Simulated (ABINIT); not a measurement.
# Li2HN (R3m): G0W0 in ABINIT against the exchange cutoff, part 2 of 2

How does the gap of Li2HN (R3m) converge in the exchange cutoff?

ABINIT 10.8.3; PBEsol and many-body steps on it, plane waves. Known limits of the many-body steps: not at the basis limit; coarse k mesh.

So far. Step 2 (Screening, 4×4×4 mesh, 25 bands, screening to 106.1 eV): Local fields lower ε∞ by 12 %. On a Γ-centred mesh this coarse the value itself is usually too large, while a short band sum pulls it down.

### Step 5. 14.4 Ha

Level of this step: G0W0 on PBEsol, plane waves, norm-conserving pseudopotentials (ABINIT).

The self-energy is evaluated for the states that the input lists, and the levels follow from it, in one-shot runs by the linearised quasiparticle equation.

File run.abi:

```
acell 3*1.0 Angstrom
rprim 
  1.801550854310 1.040125870694 3.032341226900
  -1.801550854310 1.040125870694 3.032341226900
  0.000000000000 -2.080251741389 3.032341226900
ntypat 3
znucl 3 1 7
natom 4
typat 1 1 2 3
xred 
  0.282210000000 0.282210000000 0.282210000000
  0.747246000000 0.747246000000 0.747246000000
  0.088517000000 0.088517000000 0.088517000000
  0.975026000000 0.975026000000 0.975026000000
pp_dirpath "pseudos"
pseudos "Li.upf, H.upf, N.upf"
ecut 36
ngkpt 4 4 4
nshiftk 1
shiftk 0 0 0
kptopt 1
chksymbreak 0
istwfk *1
occopt 1
irdwfk 1
optdriver 4
nband 25
gwcalctyp 0
ecutsigx 14.4
symsigma 1
nkptgw 1
kptgw 
  0.0000000000 0.0000000000 0.0000000000
bdgw 
  5 8
ecuteps 3.9
irdscr 1
ppmodel 1
indata_prefix "in"
outdata_prefix "out"
tmpdata_prefix "tmp"
```

On the command line:

```sh
> OMP_NUM_THREADS=1 mpirun -n 4 abinit run.abi > log
```

Log:

```text
.Version 10.8.3 of ABINIT. v10.8.2 released Aug 2026.

 Symmetries : space group R3 m (#160); Bravais hR (rhombohedral)
[... echo of the input left out ...]
== DATASET  1 ==================================================================
-   mpi_nproc: 4, omp_nthreads: 1 (-1 if OMP is not activated)

--- !DatasetInfo
iteration_state: {dtset: 1, }
dimensions: {natom: 4, nkpt: 13, mband: 25, nsppol: 1, nspinor: 1, nspden: 1, mpw: 2393, }
cutoff_energies: {ecut:  36.0, pawecutdg:  -1.0, }
[...]
6   1.344 -15.942 -19.929   3.534   0.774  -0.291 -16.293  -0.351   0.993
        7   3.753 -10.253  -5.788  -3.104   0.820  -0.219  -9.136   1.117   4.869
        8   8.129  -9.332  -4.065  -3.468   0.827  -0.210  -7.845   1.487   9.615

== END DATASET(S) ==============================================================
================================================================================

 -outvars: echo values of variables after computation  --------
           etotal      0.0000000000E+00
            nband          25
             nkpt          13
          spgroup         160
 [... the other variables as echoed above ...]

 Calculation completed.
```

Elapsed: 2.3 s, on 4 MPI ranks of Arm Neoverse V1, shared host; peak memory 0.1 GiB; 8.9 s of CPU time.

Numbers from this step:

* G0W0 gap on the points computed: 3.876 eV
* starting gap on the mesh: 2.408 eV
* k of the valence top: 0, 0, 0
* k of the conduction bottom: 0, 0, 0
* least direct G0W0 gap on the computed points: 3.876 eV

The gap on the mesh goes from 2.41 eV to 3.88 eV, a correction of +1.47 eV.

### Step 6. 25.2 Ha

Changes to run.abi since step 5:

```diff
@@ -28,3 +28,3 @@
 gwcalctyp 0
-ecutsigx 14.4
+ecutsigx 25.2
 symsigma 1
```

Log:

```text
.Version 10.8.3 of ABINIT. v10.8.2 released Aug 2026.

 Symmetries : space group R3 m (#160); Bravais hR (rhombohedral)
[... echo of the input left out ...]
== DATASET  1 ==================================================================
-   mpi_nproc: 4, omp_nthreads: 1 (-1 if OMP is not activated)

--- !DatasetInfo
iteration_state: {dtset: 1, }
dimensions: {natom: 4, nkpt: 13, mband: 25, nsppol: 1, nspinor: 1, nspden: 1, mpw: 2393, }
cutoff_energies: {ecut:  36.0, pawecutdg:  -1.0, }
[...]
6   1.344 -15.942 -19.976   3.534   0.774  -0.291 -16.329  -0.388   0.957
        7   3.753 -10.253  -5.814  -3.104   0.820  -0.219  -9.157   1.096   4.848
        8   8.129  -9.332  -4.078  -3.468   0.827  -0.210  -7.856   1.476   9.604

== END DATASET(S) ==============================================================
================================================================================

 -outvars: echo values of variables after computation  --------
           etotal      0.0000000000E+00
            nband          25
             nkpt          13
          spgroup         160
 [... the other variables as echoed above ...]

 Calculation completed.
```

Run time: 2.4 s. Hardware: 4 MPI ranks; peak memory 0.11 GiB; 9.2 s of CPU time.

This step gave:

* G0W0 gap on the points computed: 3.891 eV
* starting gap on the mesh: 2.408 eV
* k of the valence top: 0, 0, 0
* k of the conduction bottom: 0, 0, 0
* least direct G0W0 gap on the computed points: 3.891 eV

Against the run before, the gap moves by +0.015 eV.

### Step 7. 36 Ha

Changes to run.abi since step 6:

```diff
@@ -28,3 +28,3 @@
 gwcalctyp 0
-ecutsigx 25.2
+ecutsigx 36
 symsigma 1
```

Log:

```text
.Version 10.8.3 of ABINIT. v10.8.2 released Aug 2026.

 Symmetries : space group R3 m (#160); Bravais hR (rhombohedral)
[... echo of the input left out ...]
== DATASET  1 ==================================================================
-   mpi_nproc: 4, omp_nthreads: 1 (-1 if OMP is not activated)

--- !DatasetInfo
iteration_state: {dtset: 1, }
dimensions: {natom: 4, nkpt: 13, mband: 25, nsppol: 1, nspinor: 1, nspden: 1, mpw: 2393, }
cutoff_energies: {ecut:  36.0, pawecutdg:  -1.0, }
[...]
6   1.344 -15.942 -19.982   3.534   0.774  -0.291 -16.334  -0.392   0.952
        7   3.753 -10.253  -5.816  -3.104   0.820  -0.219  -9.159   1.094   4.846
        8   8.129  -9.332  -4.079  -3.468   0.827  -0.210  -7.857   1.475   9.603

== END DATASET(S) ==============================================================
================================================================================

 -outvars: echo values of variables after computation  --------
           etotal      0.0000000000E+00
            nband          25
             nkpt          13
          spgroup         160
 [... the other variables as echoed above ...]

 Calculation completed.
```

It took 2.4 s on 4 MPI ranks; peak memory 0.13 GiB; 9.2 s of CPU time.

This step gave:

| Item | Value |
| --- | --- |
| G0W0 gap on the points computed | 3.894 eV |
| starting gap on the mesh | 2.408 eV |
| k of the valence top | 0, 0, 0 |
| k of the conduction bottom | 0, 0, 0 |
| least direct G0W0 gap on the computed points | 3.894 eV |

Against the run before, the gap moves by +0.003 eV.

### Step 8. The runs together

Times are wall times on 4 MPI ranks of Arm Neoverse V1, shared host, good to a factor of about two. A run's time includes the screening step that it read.

```
    run   mesh  bands  screening cutoff (eV)  DFT gap (eV)  gap on the mesh (eV)  direct (eV)  ε∞ used   time
 3.6 Ha  4×4×4     25                  106.1         2.408                 3.589        3.589     3.62  7.2 s
 7.2 Ha  4×4×4     25                  106.1         2.408                 3.787        3.787     3.62  7.2 s
14.4 Ha  4×4×4     25                  106.1         2.408                 3.876        3.876     3.62  7.2 s
25.2 Ha  4×4×4     25                  106.1         2.408                 3.891        3.891     3.62  7.3 s
  36 Ha  4×4×4     25                  106.1         2.408                 3.894        3.894     3.62  7.3 s
```

### Step 9. What came out

```json
{
 "3.6 Ha": "3.589 eV",
 "7.2 Ha": "3.787 eV",
 "14.4 Ha": "3.876 eV",
 "25.2 Ha": "3.891 eV",
 "36 Ha": "3.894 eV",
 "known limits": "not at the basis limit; coarse k mesh"
}
```

The setting moved: exchange cutoff. From 3.6 Ha to 36 Ha the gap moves by +0.31 eV. It holds to 0.03 eV from 14.4 Ha on. Bands and screening cutoff are coupled, so a series along one setting does not show full convergence. Below the screening cutoff the correlation part is cut too. Bands and cutoff are finite, so the gap is not at the basis limit. The miss can reach some tenths of an eV and take either sign; the mesh is an error of its own. In the G0W0 runs levels were corrected at 1 k point alone, so a gap called «on the mesh» is the least over those, and an edge elsewhere would be missed. The 4×4×4 mesh is coarse for this cell, which bears on the long-range parts of exchange and screening.

[Paths, hosts, dates, memory and timing lines, banners, echoed tables and standing remarks are left out of the program output.]

[Logs are printed without paths, hosts, clocks, repeated set-up lines and the standing remarks that a program may print on its own settings, such as how far it seeks lower states.]

[Runs of the session that timed out or met a known fault of the program may be left out.]

[Hosts, paths, dates, database ids (printed as entryN), source tags and the programs' standing remarks are cut or masked in the printed files.]

[G0W0 gaps are taken among the corrected bands and points alone; a level outside them can change the order at an edge.]

[Where the unnamed code stands beside ABINIT at settings called matched, ABINIT's density can come from a denser mesh and the files from another edition; pairs whose starting gaps differed by over 0.03 eV were left out, so agreement reads better than it is.]
